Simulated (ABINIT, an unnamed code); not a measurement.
## A GW chain in ABINIT: NaTaO3 (P4/mbm)

Aim: the G0W0 gap of NaTaO3 (P4/mbm) on LDA, step by step.

Main program and level: ABINIT 10.8.3; LDA and many-body steps on it, plane waves.

**1. The structure**

The structure is tetragonal, space group P4/mbm (No. 127). Conventional cell: a = 5.550 Å, b = 5.550 Å, c = 3.933 Å, α = 90.00°, β = 90.00°, γ = 90.00°. Nearest to Na lie 12 O at 2.65 to 2.91 Å. Ta has 6 O at 1.97 Å nearest. O has 2 Ta at 1.97 Å and 4 Na at 2.78 Å nearest. Nearest to O lie 2 Ta at 1.97 Å and 4 Na at 2.65 to 2.91 Å. Farther neighbours and most contacts between anions are not listed.

The cell and positions come from the Crystallography Open Database and are kept as given unless a step says otherwise. Spin-orbit coupling is left out unless a step names it.

**2. Ground state**

This step: ABINIT 10.8.3; DFT, LDA, plane waves, norm-conserving pseudopotentials.

The ground-state density comes first.

File run.abi:

```
acell 3*1.0 Angstrom
rprim 
  5.550300000000 0.000000000000 0.000000000000
  0.000000000000 5.550300000000 0.000000000000
  0.000000000000 0.000000000000 3.933500000000
ntypat 3
znucl 11 73 8
natom 10
typat 1 1 2 2 3 3 3 3 3 3
xred 
  0.000000000000 0.500000000000 0.500000000000
  0.500000000000 0.000000000000 0.500000000000
  0.000000000000 0.000000000000 0.000000000000
  0.500000000000 0.500000000000 0.000000000000
  0.000000000000 0.000000000000 0.500000000000
  0.500000000000 0.500000000000 0.500000000000
  0.274100000000 0.774100000000 0.000000000000
  0.225900000000 0.274100000000 0.000000000000
  0.725900000000 0.225900000000 0.000000000000
  0.774100000000 0.725900000000 0.000000000000
pp_dirpath "pseudos"
pseudos "Na.upf, Ta.upf, O.upf"
ecut 38
ngkpt 4 4 4
nshiftk 1
shiftk 0 0 0
kptopt 1
chksymbreak 0
nband 49
occopt 1
tolvrs 1e-08
nstep 60
prtwf 0
optforces 0
optstress 0
indata_prefix "in"
outdata_prefix "out"
tmpdata_prefix "tmp"
```

The run is started by

```bash
$ OMP_NUM_THREADS=1 mpirun -n 4 abinit run.abi > log
```

Numbers of over 12 decimals in the logs are rounded to 6 here.

What it wrote:

```text
.Version 10.8.3 of ABINIT. v10.8.2 released Aug 2026.

 Symmetries : space group P4/m b m (#127); Bravais tP (primitive tetrag.)
================================================================================
 Values of the parameters that define the memory need of the present run
     intxc =       0    ionmov =       0      iscf =       7    lmnmax =       8
     lnmax =       8     mgfft =      60  mpssoang =       4    mqgrid =    3001
     natom =      10  nloc_mem =       1    nspden =       1   nspinor =       1
    nsppol =       1      nsym =      16    n1xccc =    2501    ntypat =       3
    occopt =       1   xclevel =       1
-    mband =          49        mffmem =           1         mkmem =           5
       mpw =        9165          nfft =      162000          nkpt =          18
================================================================================
  Rough estimation (10% accuracy) of disk space for files :
================================================================================

--------------------------------------------------------------------------------
------------- Echo of variables that govern the present computation ------------
--------------------------------------------------------------------------------
 -outvars: echo values of preprocessed input variables --------
            acell      1.8897261259E+00  1.8897261259E+00  1.8897261259E+00 Bohr

      chksymbreak           0
             ecut      3.80000000E+01 Hartree
-          fftalg         312

              ixc       -1012
              kpt      0.00000000E+00  0.00000000E+00  0.00000000E+00
                       2.50000000E-01  0.00000000E+00  0.00000000E+00
                       5.00000000E-01  0.00000000E+00  0.00000000E+00
                       2.50000000E-01  2.50000000E-01  0.00000000E+00
                       5.00000000E-01  2.50000000E-01  0.00000000E+00
                       5.00000000E-01  5.00000000E-01  0.00000000E+00
                       0.00000000E+00  0.00000000E+00  2.50000000E-01
                       2.50000000E-01  0.00000000E+00  2.50000000E-01
                       5.00000000E-01  0.00000000E+00  2.50000000E-01
   [... 7 further rows ...]
                       5.00000000E-01  2.50000000E-01  5.00000000E-01
                       5.00000000E-01  5.00000000E-01  5.00000000E-01
         kptrlatt        4    0    0      0    4    0      0    0    4
          kptrlen      2.97329509E+01
P           mkmem           5
            natom          10
            nband          49
            ngfft          60      60      45
             nkpt          18
            nstep          60
             nsym          16
           ntypat           3
              occ      2.000000  2.000000  2.000000  2.000000  2.000000  2.000000
                       2.000000  2.000000  2.000000  2.000000  2.000000  2.000000
                       2.000000  2.000000  2.000000  2.000000  2.000000  2.000000
                       2.000000  2.000000  2.000000  2.000000  2.000000  2.000000
                       2.000000  2.000000  2.000000  2.000000  2.000000  2.000000
                       2.000000  2.000000  2.000000  2.000000  2.000000  2.000000
                       2.000000  2.000000  2.000000  2.000000  0.000000  0.000000
                       0.000000  0.000000  0.000000  0.000000  0.000000  0.000000
                       0.000000
        optforces           0
        optstress           0
            prtwf           0
            rprim      5.5503000000E+00  0.0000000000E+00  0.0000000000E+00
[...]
spgroup         127

           tolvrs      1.00000000E-08

             xred      0.0000000000E+00  5.0000000000E-01  5.0000000000E-01
[...]
znucl       11.00000   73.00000    8.00000

================================================================================

 chkinp: Checking input parameters for consistency.

================================================================================
== DATASET  1 ==================================================================
-   mpi_nproc: 4, omp_nthreads: 1 (-1 if OMP is not activated)

--- !DatasetInfo
iteration_state: {dtset: 1, }
dimensions: {natom: 10, nkpt: 18, mband: 49, nsppol: 1, nspinor: 1, nspden: 1, mpw: 9165, }
cutoff_energies: {ecut:  38.0, pawecutdg:  -1.0, }
electrons: {nelect:   8.00000000E+01, charge:   0.00000000E+00, occopt:   1.00000000E+00, tsmear:   1.00000000E-02, }

 Real(R)+Recip(G) space primitive vectors, cartesian coordinates (Bohr,Bohr^-1):
 R(1)= 10.4885469  0.0000000  0.0000000  G(1)=  0.0953421  0.0000000  0.0000000
 R(2)=  0.0000000 10.4885469  0.0000000  G(2)=  0.0000000  0.0953421  0.0000000
 R(3)=  0.0000000  0.0000000  7.4332377  G(3)=  0.0000000  0.0000000  0.1345309
 Unit cell volume ucvol=  8.1772763E+02 bohr^3
 Angles (23,13,12)=  9.00000000E+01  9.00000000E+01  9.00000000E+01 degrees

 getcut: wavevector=  0.0000  0.0000  0.0000  ngfft=  60  60  45
         ecut(hartree)=     38.000   => boxcut(ratio)=   2.06148

--- Pseudopotential description ------------------------------------------------
- Na Generated using ONCVPSP code by D. R. Hamann
- 11.00000   9.00000  180309                  znucl, zion, pspdat
12 -1012 1 -1 1968                            pspcod,pspxc,lmax,lloc,mmax
     nproj     2     2     0     0
[...]
12 -1012 2 -1 926                             pspcod,pspxc,lmax,lloc,mmax
     nproj     2     2     1     0
  pspatm : epsatm=    6.27558587
         --- l  ekb(1:nproj) -->
[...]
2   -1.033686
 pspatm: atomic psp has been read  and splines computed

   7.97652367E+03                                ecore*ucvol(ha*bohr**3)
--------------------------------------------------------------------------------

_setup2: Arith. and geom. avg. npw (full set) are    9151.234    9151.221

================================================================================

--- !BeginCycle
iteration_state: {dtset: 1, }
solver: {iscf: 7, nstep: 60, nline: 4, wfoptalg: 0, }
tolerances: {tolvrs: 1.00E-08, }

     iter   Etot(hartree)      deltaE(h)  residm     vres2
 ETOT  1  -320.10062800150    -3.201E+02 1.422E-01 2.583E+03
 ETOT  2  -318.61260343454     1.488E+00 9.906E-02 7.212E+03
 ETOT  3  -321.09423959725    -2.482E+00 1.398E-02 1.359E+02
 ETOT  4  -321.12393660549    -2.970E-02 3.427E-03 2.745E+01
 ETOT  5  -321.12729319379    -3.357E-03 8.493E-04 1.179E+01
 ETOT  6  -321.13002539347    -2.732E-03 1.104E-03 8.241E-01
 ETOT  7  -321.13027095242    -2.456E-04 9.821E-04 2.123E-02
 ETOT  8  -321.13026701611     3.936E-06 1.033E-03 2.409E-02
 ETOT  9  -321.13027382793    -6.812E-06 1.495E-03 5.104E-04
 ETOT 10  -321.13027398130    -1.534E-07 1.261E-03 1.583E-06
 ETOT 11  -321.13027398149    -1.872E-10 1.298E-03 1.632E-07
 ETOT 12  -321.13027398152    -3.001E-11 8.605E-04 8.728E-09

 At SCF step   12       vres2   =  8.73E-09 < tolvrs=  1.00E-08 =>converged.

--- !ResultsGS
iteration_state: {dtset: 1, }
comment   : Summary of ground state results
lattice_vectors:
- [ 10.4885469,   0.0000000,   0.0000000, ]
- [  0.0000000,  10.4885469,   0.0000000, ]
- [  0.0000000,   0.0000000,   7.4332377, ]
lattice_lengths: [  10.48855,   10.48855,    7.43324, ]
lattice_angles: [ 90.000,  90.000,  90.000, ] # degrees, (23, 13, 12)
lattice_volume:   8.1772763E+02
convergence: {deltae: -3.001E-11, res2:  8.728E-09, residm:  8.605E-04, diffor:  0.000E+00, }
etotal    :  -3.21130274E+02
entropy   :   0.00000000E+00
fermie    :   1.47345997E-01
cartesian_stress_tensor: null
pressure_GPa: null
xred      :
- [  0.0000E+00,   5.0000E-01,   5.0000E-01, Na]
- [  5.0000E-01,   0.0000E+00,   5.0000E-01, Na]
- [  0.0000E+00,   0.0000E+00,   0.0000E+00, Ta]
- [  5.0000E-01,   5.0000E-01,   0.0000E+00, Ta]
- [  0.0000E+00,   0.0000E+00,   5.0000E-01,  O]
- [  5.0000E-01,   5.0000E-01,   5.0000E-01,  O]
- [  2.7410E-01,   7.7410E-01,   0.0000E+00,  O]
- [  2.2590E-01,   2.7410E-01,   0.0000E+00,  O]
- [  7.2590E-01,   2.2590E-01,   0.0000E+00,  O]
- [  7.7410E-01,   7.2590E-01,   0.0000E+00,  O]
cartesian_forces: null
force_length_stats: {min: null, max: null, mean: null, }

 Integrated electronic density in atomic spheres:
 ------------------------------------------------
 Atom  Sphere_radius  Integrated_density
[...]
================================================================================

 ----iterations are completed or convergence reached----

 Mean square residual over all n,k,spin=   14.653E-07; max=  86.045E-05
 reduced coordinates (array xred) for   10 atoms
[...]
0.500000000000      0.500000000000      0.500000000000
       0.274100000000      0.774100000000      0.000000000000
       0.225900000000      0.274100000000      0.000000000000
       0.725900000000      0.225900000000      0.000000000000
       0.774100000000      0.725900000000      0.000000000000
 rms dE/dt=  0.0000E+00; max dE/dt=  0.0000E+00; dE/dt below (all hartree)
    1       0.000000000000      0.000000000000      0.000000000000
    2       0.000000000000      0.000000000000      0.000000000000
    3       0.000000000000      0.000000000000      0.000000000000
    4       0.000000000000      0.000000000000      0.000000000000
    5       0.000000000000      0.000000000000      0.000000000000
    6       0.000000000000      0.000000000000      0.000000000000
    7       0.000000000000      0.000000000000      0.000000000000
    8       0.000000000000      0.000000000000      0.000000000000
    9       0.000000000000      0.000000000000      0.000000000000
   10       0.000000000000      0.000000000000      0.000000000000

 cartesian coordinates (angstrom) at end:
[...]
6      2.775150     2.775150     1.966750
    7      1.521337     4.296487     0.000000
    8      1.253813     1.521337     0.000000
    9      4.028963     1.253813     0.000000
   10      4.296487     4.028963     0.000000
 length scales=  1.889726125908  1.889726125908  1.889726125908 bohr
              =  1.000000000000  1.000000000000  1.000000000000 angstroms
 prteigrs : about to open file out_EIG
 Fermi (or HOMO) energy (hartree) =   0.14735   Average Vxc (hartree)=  -0.41329
 Eigenvalues (hartree) for nkpt=  18  k points:
 kpt#   1, nband= 49, wtk=  0.01563, kpt=  0.0000  0.0000  0.0000 (reduced coord)
  -2.32659   -2.32653   -1.65985   -1.65983   -1.10135   -1.10135   -1.09803   -1.09772
  -1.09765   -1.09765   -0.65011   -0.65011   -0.64920   -0.64920   -0.64903   -0.64890
  -0.49414   -0.47216   -0.46307   -0.46249   -0.42257   -0.42257   -0.05872   -0.05777
  -0.03552    0.04215    0.04215    0.04721    0.04721    0.04753    0.07692    0.07692
   0.08791    0.10683    0.10791    0.10791    0.11941    0.12011    0.12011    0.14167
   0.23042    0.23042    0.23290    0.32085    0.33909    0.33909    0.37799    0.41449
   0.43112
 prteigrs : prtvol=0 or 1, do not print more k-points.

--- !EnergyTerms
iteration_state     : {dtset: 1, }
comment             : Components of total free energy in Hartree
kinetic             :  1.56021595523019E+02
hartree             :  7.77813256655176E+01
xc                  : -6.75083462670845E+01
Ewald energy        : -2.10941645064811E+02
psp_core            :  9.75449939454911E+00
local_psp           : -2.49394574022124E+02
non_local_psp       : -3.68431292105847E+01
total_energy        : -3.21130273981518E+02
total_energy_eV     : -8.73839992058878E+03
band_energy         : -4.06039489405239E+01

== END DATASET(S) ==============================================================
================================================================================

 -outvars: echo values of variables after computation  --------
           etotal     -3.2113027398E+02
            nband          49
             nkpt          18
          spgroup         127
 [... the other variables as echoed above ...]

 Calculation completed.
```

Elapsed: 2 min, on 4 MPI ranks of Arm Neoverse V1, shared host; peak memory 0.5 GiB; 8.1 min of CPU time.

This step gave:

| Property | Result |
| --- | --- |
| total energy | -8738.3999 eV |
| gap | 2.260 eV |
| k of the valence top | 0, 0, 0.5 |
| k of the conduction bottom | 0, 0, 0 |
| least direct gap | 2.415 eV |

The gap is indirect, with the least direct gap 0.15 eV higher.

(Continued in part 2 of 3.)

[Paths, hosts, dates, memory and timing lines, banners, echoed tables and standing remarks are left out of the program output.]

[Logs are printed without paths, hosts, clocks, repeated set-up lines and the standing remarks that a program may print on its own settings, such as how far it seeks lower states.]

[Runs of the session that timed out or met a known fault of the program may be left out.]

[Hosts, paths, dates, database ids (printed as entryN), source tags and the programs' standing remarks are cut or masked in the printed files.]

[G0W0 gaps are taken among the corrected bands and points alone; a level outside them can change the order at an edge.]

[Where the unnamed code stands beside ABINIT at settings called matched, ABINIT's density can come from a denser mesh and the files from another edition; pairs whose starting gaps differed by over 0.03 eV were left out, so agreement reads better than it is.]
